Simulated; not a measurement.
**MgO (Fm-3m): B_i (void), q = 0**

One charge state (0) of a interstitial in MgO (Fm-3m), run in a cell of 54 host atoms with 1 B put in.

Program: an electronic-structure code. Level of theory: plane-wave PAW DFT, r2SCAN; relaxation and single points of a defect supercell. Results are calculated unless marked as measured.

### Step 1. The starting structure

The cell holds 55 atoms: 27 Mg, 27 O and 1 B. Cell: a = 8.925 Å, b = 8.925 Å, c = 8.925 Å, α = 60.0°, β = 60.0°, γ = 60.0°. It derives from MgO (space group Fm-3m). Nearest the centre at fractional (0.250, 0.250, 0.917): B55 at 0.00 Å, Mg25 at 1.82 Å, O2 at 1.82 Å, Mg19 at 1.82 Å, O24 at 1.82 Å, O12 at 1.82 Å, Mg7 at 1.82 Å, Mg29 at 1.82 Å.

The host's dielectric constants go in as inputs: 3.24 for the electrons alone, 10.37 with the ions, from a response run on this crystal (DFPT, PBEsol) at that run's own cell.

The cell's shortest repeat is 8.9 Å.

Spin is on, and the cell's moment is fixed at 1 μB.

### Step 2. Relaxing the atoms, r2SCAN

Random displacements of about 0.05 Å break the site symmetry at the start, so that the relaxation can reach a distorted minimum if there is one. Forces are taken at one point at (¼, ¼, ¼). The electron count is odd, so at least one spin is unpaired; this run locks the moment at 1 μB.

Input file q0_M1.relax/input.yaml:

```yaml
crystal:
  lattice:
    - [0.0, 6.31124291, 6.31124291]
    - [6.31124291, 0.0, 6.31124291]
    - [6.31124291, 6.31124291, 0.0]
  atoms:
    - { symbol: Mg, position: [0.0, 0.0, 0.0] }
    - { symbol: O, position: [0.16666667, 0.16666667, 0.16666667] }
    - { symbol: Mg, position: [0.0, 0.0, 0.33333333] }
    - { symbol: O, position: [0.16666667, 0.16666667, 0.5] }
    - { symbol: Mg, position: [0.0, 0.0, 0.66666667] }
    - { symbol: O, position: [0.16666667, 0.16666667, 0.83333333] }
    - { symbol: Mg, position: [0.0, 0.33333333, 0.0] }
    - { symbol: O, position: [0.16666667, 0.5, 0.16666667] }
    - { symbol: Mg, position: [0.0, 0.33333333, 0.33333333] }
    - { symbol: O, position: [0.16666667, 0.5, 0.5] }
    - { symbol: Mg, position: [0.0, 0.33333333, 0.66666667] }
    - { symbol: O, position: [0.16666667, 0.5, 0.83333333] }
    - { symbol: Mg, position: [0.0, 0.66666667, 0.0] }
    - { symbol: O, position: [0.16666667, 0.83333333, 0.16666667] }
    - { symbol: Mg, position: [0.0, 0.66666667, 0.33333333] }
    - { symbol: O, position: [0.16666667, 0.83333333, 0.5] }
    - { symbol: Mg, position: [0.0, 0.66666667, 0.66666667] }
    - { symbol: O, position: [0.16666667, 0.83333333, 0.83333333] }
    - { symbol: Mg, position: [0.33333333, 0.0, 0.0] }
    - { symbol: O, position: [0.5, 0.16666667, 0.16666667] }
    - { symbol: Mg, position: [0.33333333, 0.0, 0.33333333] }
    - { symbol: O, position: [0.5, 0.16666667, 0.5] }
    - { symbol: Mg, position: [0.33333333, 0.0, 0.66666667] }
    - { symbol: O, position: [0.5, 0.16666667, 0.83333333] }
    - { symbol: Mg, position: [0.33333333, 0.33333333, 0.0] }
    - { symbol: O, position: [0.5, 0.5, 0.16666667] }
    - { symbol: Mg, position: [0.33333333, 0.33333333, 0.33333333] }
    - { symbol: O, position: [0.5, 0.5, 0.5] }
    - { symbol: Mg, position: [0.33333333, 0.33333333, 0.66666667] }
    - { symbol: O, position: [0.5, 0.5, 0.83333333] }
    - { symbol: Mg, position: [0.33333333, 0.66666667, 0.0] }
    - { symbol: O, position: [0.5, 0.83333333, 0.16666667] }
    - { symbol: Mg, position: [0.33333333, 0.66666667, 0.33333333] }
    - { symbol: O, position: [0.5, 0.83333333, 0.5] }
    - { symbol: Mg, position: [0.33333333, 0.66666667, 0.66666667] }
    - { symbol: O, position: [0.5, 0.83333333, 0.83333333] }
    - { symbol: Mg, position: [0.66666667, 0.0, 0.0] }
    - { symbol: O, position: [0.83333333, 0.16666667, 0.16666667] }
    - { symbol: Mg, position: [0.66666667, 0.0, 0.33333333] }
    - { symbol: O, position: [0.83333333, 0.16666667, 0.5] }
    - { symbol: Mg, position: [0.66666667, 0.0, 0.66666667] }
    - { symbol: O, position: [0.83333333, 0.16666667, 0.83333333] }
    - { symbol: Mg, position: [0.66666667, 0.33333333, 0.0] }
    - { symbol: O, position: [0.83333333, 0.5, 0.16666667] }
    - { symbol: Mg, position: [0.66666667, 0.33333333, 0.33333333] }
    - { symbol: O, position: [0.83333333, 0.5, 0.5] }
    - { symbol: Mg, position: [0.66666667, 0.33333333, 0.66666667] }
    - { symbol: O, position: [0.83333333, 0.5, 0.83333333] }
    - { symbol: Mg, position: [0.66666667, 0.66666667, 0.0] }
    - { symbol: O, position: [0.83333333, 0.83333333, 0.16666667] }
    - { symbol: Mg, position: [0.66666667, 0.66666667, 0.33333333] }
    - { symbol: O, position: [0.83333333, 0.83333333, 0.5] }
    - { symbol: Mg, position: [0.66666667, 0.66666667, 0.66666667] }
    - { symbol: O, position: [0.83333333, 0.83333333, 0.83333333] }
    - { symbol: B, position: [0.25, 0.25, 0.916667] }
  host:
    repeats: [3, 3, 3]
    atoms:
      - { symbol: Mg, position: [0.0, 0.0, 0.0] }
      - { symbol: O, position: [0.5, 0.5, 0.5] }
basis:
  ecutwfc: 500
  xc_grid: 2
hamiltonian:
  xc: r2scan
  pseudopotentials: { kind: paw, paw: { folder: soft_1 } }
kpoints:
  mp_grid: { grid: [1, 1, 1], shift: [0.25, 0.25, 0.25] }
magnetization:
  spin_polarized: true
  initial_magnetization: 1
  spin_locking: { lock_magnetization: hard }
scf:
  occupations: { method: fixed }
  max_iter: 80
output:
  forces: true
  charged_corrections:
    epsilon: 3.24
    static_epsilon: 10.37
    defect_position: [0.25, 0.25, 0.916667]
relax:
  f_tol: 0.02
  max_steps: 80
  random_displacement: { amplitude: 0.05, seed: 2706 }
checkpoint:
  write: "../q0_M1.relax.run"
  compress: false
  write_wavefunctions: true
  write_every: 100000
```

Started as:

```sh
$ dft run input.yaml --threads 4 --pin off --max-ram 7536MiB --backend cpu --events-out ev --progress --plain --runs-dir out
```

Numbers of over 12 decimals in the logs are rounded to 6 here.

What it wrote:

```text
[... repeated set-up lines and file paths are left out, and long positions are rounded to six places ...]
Warning: This run holds its total moment fixed (magnetization.spin_locking.lock_magnetization: hard) and mixes its density by anderson or broyden (scf.mixing.algorithm, typed or taken by auto). [...]
Engine: dft, aarch64-unknown-linux-gnu
Pseudopotentials: kind: paw
Pseudopotential: Mg, paw, valence charge 10, recommended cutoff 500 eV (meta_gga), soft_1/Mg.paw
Pseudopotential: O, paw, valence charge 6, recommended cutoff 500 eV (meta_gga), soft_1/O.paw
Pseudopotential: B, paw, valence charge 3, recommended cutoff 500 eV (meta_gga), soft_1/B.paw
Functional definition: r2SCAN
  parameter k0 = 0.174
  parameter k1 = 0.065
  parameter a1 = 4.9479
  exchange = r2scan_x(k0 = k0, k1 = k1, a1 = a1)
  correlation = r2scan_c
Crystal: 55 atoms, lattice volume = 502.776 Å³
Basis set: ecut = 500 eV, 12675 PW (Γ), exchange–correlation on 144×144×144 points (8 copies of the dense FFT grid, shifted against one another)
Bands: 273, of which v1, the nominal top of the filled ones, is band 218 counted from 1 (217 counted from 0)
Symmetry: 1 space group operations
k-points: 1
Non-local potential: Mg, projectors of the file, l = 0: 3, l = 1: 2, l = 2: 1
Non-local potential: O, projectors of the file, l = 0: 2, l = 1: 2, l = 2: 1
Non-local potential: B, projectors of the file, l = 0: 2, l = 1: 2, l = 2: 1
PAW form: soft (Blöchl's): semilocal exchange-correlation on the pseudo side does not see the compensation charge
PAW frozen core: Mg, regenerated for the run's functional (the file was generated under x = pbe(κ = 0.804, μ = 0.219515), c = pbe(β = 0.066725))
PAW frozen core: O, regenerated for the run's functional (the file was generated under x = pbe(κ = 0.804, μ = 0.219515), c = pbe(β = 0.066725))
PAW frozen core: B, regenerated for the run's functional (the file was generated under x = pbe(κ = 0.804, μ = 0.219515), c = pbe(β = 0.066725))
PAW one-centre angular grid: Mg, 302 points (default); XC on 224 Gauss nodes
PAW one-centre angular grid: O, 302 points (default); XC on 160 Gauss nodes
PAW one-centre angular grid: B, 302 points (default); XC on 223 of its mesh's 2233 points in the sphere
Initial density: superposition of atomic densities (chi_scale 0.1, normalization cell, long waves kept (reshape's long-wave potential 0.04 eV rms))
Starting moments: Σ|m| = 1 μB on 55 of 55 sites
Initial wavefunctions: pseudopotential atomic-orbital guess
Functional: x = r2scan, c = r2scan; τ floored in thin density (d = 2e-4 eV/Å³)
SCF iter   1: F=—  HF=-67582.224761 eV  |F-HF|=—  |Δ(HF+E_count)|=         —  Δρ=4.26e-2 (↑4.23e-2 ↓4.26e-2)  dr2=2.33e1  dr2_τ=5.56e-1  dr2_m=2.67e-1  M=1.000 μB ∫|m|=1.071 μB  β_m=1.20  ethr=3.10e-3  ⟨swp⟩=4.0  Hψ=1572  notcnv=0  defer=106
preconditioner: auto → Resta (q_TF=auto, 2.663 Å⁻¹)  ε∞=3.1  [insulator: Δε(μ)=0.147 eV  Ē_g=16.953 eV  n_scr=168 (ndim 8)  ℏωp=24.5 eV  f_vac=0.000  ε∞_Penn≈3.1]
spin=Collinear: Resta preconditioning applied to the charge; magnetization (m = ρ↑ − ρ↓) channel mixes plain (no charge-response kernel on spin).
SCF iter   2: F=—  HF=-67587.244714 eV  |F-HF|=—  |Δ(HF+E_count)|=    5.02e0  Δρ=2.92e-2 (↑2.92e-2 ↓2.80e-2)  dr2=1.06e1  dr2_τ=9.04e-2  dr2_m=2.88e-2  M=1.000 μB ∫|m|=1.303 μB  β_m=1.20  ethr=3.10e-3  ⟨swp⟩=3.5  Hψ=1108  notcnv=0  defer=105  κ⁻¹=1.0e0(r=1)
SCF iter   3: F=—  HF=-67590.376532 eV  |F-HF|=—  |Δ(HF+E_count)|=    3.13e0  Δρ=1.26e-2 (↑1.16e-2 ↓1.26e-2)  dr2=1.90e0  dr2_τ=3.13e-2  dr2_m=2.44e-2  M=1.000 μB ∫|m|=1.594 μB  β_m=1.20  ethr=2.45e-3  ⟨swp⟩=3.5  Hψ=922  notcnv=0  defer=106  κ⁻¹=1.2e-1(r=2)
SCF iter   4: F=—  HF=-67591.801442 eV  |F-HF|=—  |Δ(HF+E_count)|=    1.42e0  Δρ=4.81e-3 (↑4.73e-3 ↓4.81e-3)  dr2=2.82e-1  dr2_τ=5.26e-3  dr2_m=4.32e-3  M=1.000 μB ∫|m|=1.651 μB  β_m=1.20  ethr=4.36e-4  ⟨swp⟩=4.0  Hψ=1082  notcnv=0  defer=107  κ⁻¹=2.3e-2(r=3)
SCF iter   5: F=—  HF=-67592.000482 eV  |F-HF|=—  |Δ(HF+E_count)|=   1.99e-1  Δρ=2.55e-3 (↑2.55e-3 ↓2.45e-3)  dr2=5.89e-2  dr2_τ=1.16e-3  dr2_m=1.11e-3  M=1.000 μB ∫|m|=1.623 μB  β_m=1.20  ethr=6.49e-5  ⟨swp⟩=3.0  Hψ=670  notcnv=0  defer=107  κ⁻¹=4.4e-3(r=4)
SCF iter   6: F=—  HF=-67592.034895 eV  |F-HF|=—  |Δ(HF+E_count)|=   3.44e-2  Δρ=1.16e-3 (↑1.06e-3 ↓1.16e-3)  dr2=1.12e-2  dr2_τ=1.95e-4  dr2_m=1.59e-4  M=1.000 μB ∫|m|=1.629 μB  β_m=1.20  ethr=1.35e-5  ⟨swp⟩=3.0  Hψ=884  notcnv=0  defer=107  κ⁻¹=9.5e-4(r=5)
SCF iter   7: F=—  HF=-67592.042469 eV  |F-HF|=—  |Δ(HF+E_count)|=   7.57e-3  Δρ=4.88e-4 (↑4.88e-4 ↓4.33e-4)  dr2=2.05e-3  dr2_τ=3.96e-5  dr2_m=6.39e-5  M=1.000 μB ∫|m|=1.637 μB  β_m=1.20  ethr=2.58e-6  ⟨swp⟩=2.0  Hψ=667  notcnv=0  defer=107  κ⁻¹=2.1e-4(r=6)
SCF iter   8: F=—  HF=-67592.046033 eV  |F-HF|=—  |Δ(HF+E_count)|=   3.56e-3  Δρ=2.58e-4 (↑2.58e-4 ↓2.40e-4)  dr2=6.01e-4  dr2_τ=1.26e-5  dr2_m=1.92e-5  M=1.000 μB ∫|m|=1.635 μB  β_m=1.20  ethr=4.71e-7  ⟨swp⟩=2.0  Hψ=769  notcnv=0  defer=107  κ⁻¹=2.6e-5(r=7)
SCF iter   9: F=—  HF=-67592.046825 eV  |F-HF|=—  |Δ(HF+E_count)|=   7.91e-4  Δρ=1.61e-4 (↑1.61e-4 ↓1.33e-4)  dr2=2.22e-4  dr2_τ=2.99e-6  dr2_m=7.12e-6  M=1.000 μB ∫|m|=1.631 μB  β_m=1.20  ethr=1.38e-7  ⟨swp⟩=2.5  Hψ=784  notcnv=0  defer=107  κ⁻¹=7.4e-6(r=8)
SCF iter  10: F=—  HF=-67592.047008 eV  |F-HF|=—  |Δ(HF+E_count)|=   1.84e-4  Δρ=1.03e-4 (↑1.03e-4 ↓9.67e-5)  dr2=1.06e-4  dr2_τ=9.62e-7  dr2_m=3.66e-6  M=1.000 μB ∫|m|=1.629 μB  β_m=1.20  ethr=5.11e-8  ⟨swp⟩=2.5  Hψ=749  notcnv=0  defer=107  κ⁻¹=4.1e-6(r=8)
SCF iter  11: F=—  HF=-67592.047088 eV  |F-HF|=—  |Δ(HF+E_count)|=   7.97e-5  Δρ=5.44e-5 (↑5.44e-5 ↓4.84e-5)  dr2=2.67e-5  dr2_τ=2.84e-7  dr2_m=1.82e-6  M=1.000 μB ∫|m|=1.628 μB  β_m=1.20  ethr=2.44e-8  ⟨swp⟩=3.0  Hψ=994  notcnv=0  defer=107  κ⁻¹=5.3e-6(r=8)
SCF iter  12: F=—  HF=-67592.047102 eV  |F-HF|=—  |Δ(HF+E_count)|=   1.34e-5  Δρ=4.09e-5 (↑4.09e-5 ↓3.33e-5)  dr2=1.50e-5  dr2_τ=1.38e-7  dr2_m=5.57e-7  M=1.000 μB ∫|m|=1.628 μB  β_m=1.20  ethr=2.30e-9  ⟨swp⟩=5.0  Hψ=1646  notcnv=0  κ⁻¹=2.2e-5(r=8)
SCF iter  13: F=-67592.047112 eV  HF=-67592.047110 eV  |F-HF|=2.14e-6  |Δ(HF+E_count)|=   8.04e-6  Δρ=1.98e-5 (↑1.98e-5 ↓1.88e-5)  dr2=3.85e-6  dr2_τ=5.28e-8  dr2_m=5.04e-8  M=1.000 μB ∫|m|=1.628 μB  ethr=2.30e-9  ⟨swp⟩=5.0  Hψ=1618  notcnv=0
SCF 1 converged in 13 iterations: F = -67592.047112 eV  dr2 = 3.85e-6
  greatest PAW one-centre occupation: 1.000 electrons in one spin orbital (limit 2), on the Mg atom at site 6 (counted from 0), in its partial waves of l = 0
[...]
relax step  20: F+E_penalty+E_count = -67601.95079243 eV  Δ(F+E_penalty+E_count) = -1.443e-3 eV  max|allowed force component| = 3.878e-2 eV/Å  Δτ_max = 0.0112 Å  (11 SCF iters, dr2 threshold 1.62e-6 eV, accepted)
relax step  21: F+E_penalty+E_count = -67601.95144406 eV  Δ(F+E_penalty+E_count) = -6.516e-4 eV  max|allowed force component| = 2.071e-2 eV/Å  Δτ_max = 0.0043 Å  (10 SCF iters, accepted)
SCF iter   1: F=—  HF=-67601.950931 eV  |F-HF|=—  |Δ(HF+E_count)|=         —  Δρ=5.28e-5 (↑5.28e-5 ↓4.73e-5)  dr2=2.52e-5  dr2_τ=3.45e-5  dr2_m=1.09e-6  M=1.000 μB ∫|m|=1.131 μB  β_m=1.20  ethr=4.77e-8  ⟨swp⟩=4.0  Hψ=1127  notcnv=0  defer=107
SCF iter   2: F=—  HF=-67601.951505 eV  |F-HF|=—  |Δ(HF+E_count)|=   5.74e-4  Δρ=4.51e-5 (↑4.51e-5 ↓3.41e-5)  dr2=1.80e-5  dr2_τ=2.47e-7  dr2_m=5.17e-7  M=1.000 μB ∫|m|=1.131 μB  β_m=1.20  ethr=5.80e-9  ⟨swp⟩=2.0  Hψ=1016  notcnv=0  defer=98  κ⁻¹=1.0e0(r=1)
SCF iter   3: F=—  HF=-67601.951509 eV  |F-HF|=—  |Δ(HF+E_count)|=   4.22e-6  Δρ=3.75e-5 (↑3.75e-5 ↓2.57e-5)  dr2=1.36e-5  dr2_τ=9.72e-8  dr2_m=2.91e-7  M=1.000 μB ∫|m|=1.131 μB  β_m=1.20  ethr=4.15e-9  ⟨swp⟩=2.0  Hψ=881  notcnv=0  defer=98  κ⁻¹=5.6e-2(r=2)
SCF iter   4: F=—  HF=-67601.951510 eV  |F-HF|=—  |Δ(HF+E_count)|=   1.12e-6  Δρ=2.97e-5 (↑2.97e-5 ↓2.18e-5)  dr2=1.02e-5  dr2_τ=3.07e-8  dr2_m=8.55e-8  M=1.000 μB ∫|m|=1.131 μB  β_m=1.20  ethr=3.12e-9  ⟨swp⟩=2.5  Hψ=882  notcnv=0  defer=98  κ⁻¹=3.9e-3(r=3)
SCF iter   5: F=—  HF=-67601.951508 eV  |F-HF|=—  |Δ(HF+E_count)|=   2.61e-6  Δρ=8.54e-6 (↑8.54e-6 ↓6.25e-6)  dr2=1.85e-7  dr2_τ=7.30e-9  dr2_m=1.72e-7  M=1.000 μB ∫|m|=1.131 μB  β_m=1.20  ethr=2.34e-9  ⟨swp⟩=2.5  Hψ=857  notcnv=0  defer=98  κ⁻¹=6.1e-4(r=4)
SCF iter   6: F=—  HF=-67601.951509 eV  |F-HF|=—  |Δ(HF+E_count)|=   1.36e-6  Δρ=9.94e-6 (↑9.94e-6 ↓3.11e-6)  dr2=2.65e-7  dr2_τ=3.38e-9  dr2_m=1.17e-7  M=1.000 μB ∫|m|=1.131 μB  β_m=1.20  ethr=2.30e-11  ⟨swp⟩=4.5  Hψ=1644  notcnv=0  κ⁻¹=6.0e-4(r=5)
SCF iter   7: F=—  HF=-67601.951510 eV  |F-HF|=—  |Δ(HF+E_count)|=   8.07e-7  Δρ=6.89e-6 (↑6.89e-6 ↓2.15e-6)  dr2=1.48e-7  dr2_τ=1.51e-9  dr2_m=5.07e-8  M=1.000 μB ∫|m|=1.131 μB  β_m=1.20  ethr=4.25e-11  ⟨swp⟩=3.0  Hψ=1020  notcnv=0  defer=98  κ⁻¹=1.9e-4(r=6)
SCF iter   8: F=—  HF=-67601.951510 eV  |F-HF|=—  |Δ(HF+E_count)|=   5.01e-7  Δρ=2.58e-6 (↑2.58e-6 ↓1.19e-6)  dr2=2.69e-8  dr2_τ=3.17e-10  dr2_m=6.53e-9  M=1.000 μB ∫|m|=1.131 μB  β_m=1.20  ethr=2.30e-11  ⟨swp⟩=4.5  Hψ=1644  notcnv=0  κ⁻¹=7.5e-5(r=7)
SCF iter   9: F=-67601.951510 eV  HF=-67601.951510 eV  |F-HF|=2.65e-9  |Δ(HF+E_count)|=   7.20e-8  Δρ=8.60e-7 (↑8.60e-7 ↓7.15e-7)  dr2=5.50e-9  dr2_τ=9.11e-11  dr2_m=1.46e-10  M=1.000 μB ∫|m|=1.131 μB  ethr=6.18e-12  ⟨swp⟩=4.0  Hψ=1615  notcnv=0
SCF 22 converged in 9 iterations: F = -67601.951510 eV  dr2 = 5.50e-9
relax step  22: F+E_penalty+E_count = -67601.95151035 eV  Δ(F+E_penalty+E_count) = -6.629e-5 eV  max|allowed force component| = 1.433e-2 eV/Å  Δτ_max = 0.0017 Å  (9 SCF iters, accepted)
NSCF: frozen V_eff on 1 k-points
the band table was solved once a step of the walk had ended and its energy, with any forces and stress, was formed, with the checks that follow a solve (2260 applications of the Hamiltonian). They found nothing against the state; [...]
iter 1 solved again at ethr=1.26e-12 eV; its pass at ethr=3.10e-3 eV (dr2=5.50e-9 eV) is discarded
SCF iter   1: F=—  HF=-67601.951510 eV  |F-HF|=—  |Δ(HF+E_count)|=         —  Δρ=8.59e-7 (↑8.59e-7 ↓7.15e-7)  dr2=5.50e-9  dr2_τ=9.10e-11  dr2_m=1.45e-10  M=1.000 μB ∫|m|=1.131 μB  β_m=1.20  ethr=1.26e-12  ⟨swp⟩=2.0  Hψ=1686  notcnv=0
SCF iter   2: F=-67601.951510 eV  HF=-67601.951510 eV  |F-HF|=1.44e-9  |Δ(HF+E_count)|=   2.04e-9  Δρ=6.92e-7 (↑6.92e-7 ↓5.76e-7)  dr2=3.85e-9  dr2_τ=5.25e-11  dr2_m=9.74e-11  M=1.000 μB ∫|m|=1.131 μB  ethr=1.26e-12  ⟨swp⟩=2.5  Hψ=990  notcnv=0
SCF 23 converged in 2 iterations: F = -67601.951510 eV  dr2 = 3.85e-9
NSCF: frozen V_eff on 1 k-points
the band table was solved once a step of the walk had ended and its energy, with any forces and stress, was formed, with the checks that follow a solve (1592 applications of the Hamiltonian). They found nothing against the state; [...]
SCF converged after 2 iterations
Stability not checked: this state was not tested for a lower state beside it, because the mixer in use, unlike msr1, does not test its closes by its own steps (another_mixer; see scf.mixing.algorithm and scf.lower_state_search)
Magnetization: 1.0000 μB (218.0000 up, 217.0000 down)
Absolute magnetization: 1.1250 μB (∫|ρ↑−ρ↓|, with the PAW one-centre terms)
Spin contamination: 0.0080 ħ² per cell (⟨S²⟩ above its minimum at these occupations)
Per-site moments (μB) at R_I (Å): [(-0.000128928, 0.853854), (0.096885, 0.524177), (0.000152744, 0.794432), [... 52 left out ...]
Free energy (F): -67601.951510 eV
Harris-Foulkes:  -67601.951510 eV  (|F-HF|=1.44e-9)
Internal energy: -67601.951510 eV  (E = F + TS)
E sigma→0 (E₀):  -67601.951510 eV
Fermi energy:    11.675215 (↑ 11.675215, ↓ 8.704743) eV
--- Per-component energies (eV) ---
  E_band       = -8358.274667
  E_kinetic    = 6676.696267
  E_local      = -45854.967744  (includes V_loc(G=0)·N_el)
  E_nonlocal   = 6673.754738
  E_hartree    = 15284.888718
  E_xc         = -2702.536641
  E_vxc        = -3887.852740  (∫ρ·V_xc dr)
  E_paw        = -12747.890287  (= ΣΔE_a)
  E_vpaw       = -2782.568772  (= ΣTr[D̂ρ^β])
  E_aug_tail   = 0.007288  (compensation charges beyond the density's cutoff)
  E_vtau       = 246.878869  (kinetic-family band-sum trace: ∫τ·v_τ [+ j·A + Jᵃ·Aᵃ] dr)
  E_ewald      = -34930.315379
  E_core_change = -1.588470  (= ΣΔE_core)
  E_smearing   = -0.000000  (= −TS)
  E_closure    = 0.000000  (closes the sum)
  Σ components = -67601.951510   (vs F -67601.951510, Δ=0.00e0)
--- Forces (eV/Å), atoms counted from 1 ---
  atom   1  Mg     0.00147945     0.00384750     0.00023042
  atom   2  O      0.00074693    -0.00786479    -0.00149354
  [... 3 atoms left out ...]
  atom   6  O     -0.00175479    -0.00010980    -0.00067572
  atom   7  Mg    -0.00049687     0.00070643     0.00089632
  atom   8  O     -0.00102124     0.00016782     0.00094559
  [... 3 atoms left out ...]
  atom  12  O     -0.00070012     0.00162718    -0.00086397
  [... 6 atoms left out ...]
  atom  19  Mg     0.00407288    -0.00031284     0.00628752
  [... 4 atoms left out ...]
  atom  24  O      0.00032544    -0.00040677    -0.00122774
  atom  25  Mg    -0.00036819    -0.00187379    -0.00119767
  [... 3 atoms left out ...]
  atom  29  Mg    -0.00121159    -0.00157601    -0.00017863
  [... 25 atoms left out ...]
  atom  55  B     -0.00612071     0.00138181    -0.00164205
  max |Σ_I F_I| component: 2.92e-2 eV/Å
--- Band table (eV) ---
  k-point 0 ↑: bands = ["-67.2102", "-67.2089", "-67.2051", "-67.1815", [... 265 left out ...] "21.5615", "21.6426", "21.6864", "21.6999"]
  k-point 0 ↓: bands = ["-67.2104", "-67.2091", "-67.2051", "-67.1815", [... 265 left out ...] "21.5886", "21.6534", "21.7151", "21.7204"]
--- Relaxed structure (22 steps of the walk, 21 accepted, 0 SCFs on fresh bases) ---
  F+E_penalty+E_count = -67601.95151035 eV   max|allowed force component| = 1.433e-2 eV/Å
  atoms:
    - { symbol: Mg, position: [0.001106, 0.002096, -0.005759] }
    - { symbol: O, position: [0.218945, 0.031063, 0.212167] }
    [... 3 atoms left out ...]
    - { symbol: O, position: [0.168305, 0.169037, 0.824352] }
    - { symbol: Mg, position: [-0.013916, 0.354257, -0.020587] }
    - { symbol: O, position: [0.167958, 0.513469, 0.161215] }
    [... 3 atoms left out ...]
    - { symbol: O, position: [0.167699, 0.508410, 0.824474] }
    [... 6 atoms left out ...]
    - { symbol: Mg, position: [0.345632, -0.010433, -0.019798] }
    [... 4 atoms left out ...]
    - { symbol: O, position: [0.498132, 0.170477, 0.830733] }
    - { symbol: Mg, position: [0.340629, 0.356543, -0.013230] }
    [... 3 atoms left out ...]
    - { symbol: Mg, position: [0.333244, 0.338424, 0.662535] }
    [... 25 atoms left out ...]
    - { symbol: B, position: [0.152641, 0.204498, 1.145845] }
```

The job ended after 11 min (4 threads of Arm Neoverse V1, shared host; peak memory 2.5 GiB).

(Part 1 of 2 ends here.)

[Logs are printed without paths, hosts, clocks, repeated set-up lines and the standing remarks that a program may print on its own settings, such as how far it seeks lower states.]

[Hosts, paths, dates, database ids (printed as entryN), source tags and the programs' standing remarks are cut or masked in the printed files.]

[A defect's name tells the site on which it was built; relaxed atoms can leave that site.]

[For some hosts the program warned that the k-mesh of the response run may be too coarse for force constants and the static dielectric constant; such warnings are not shown here.]
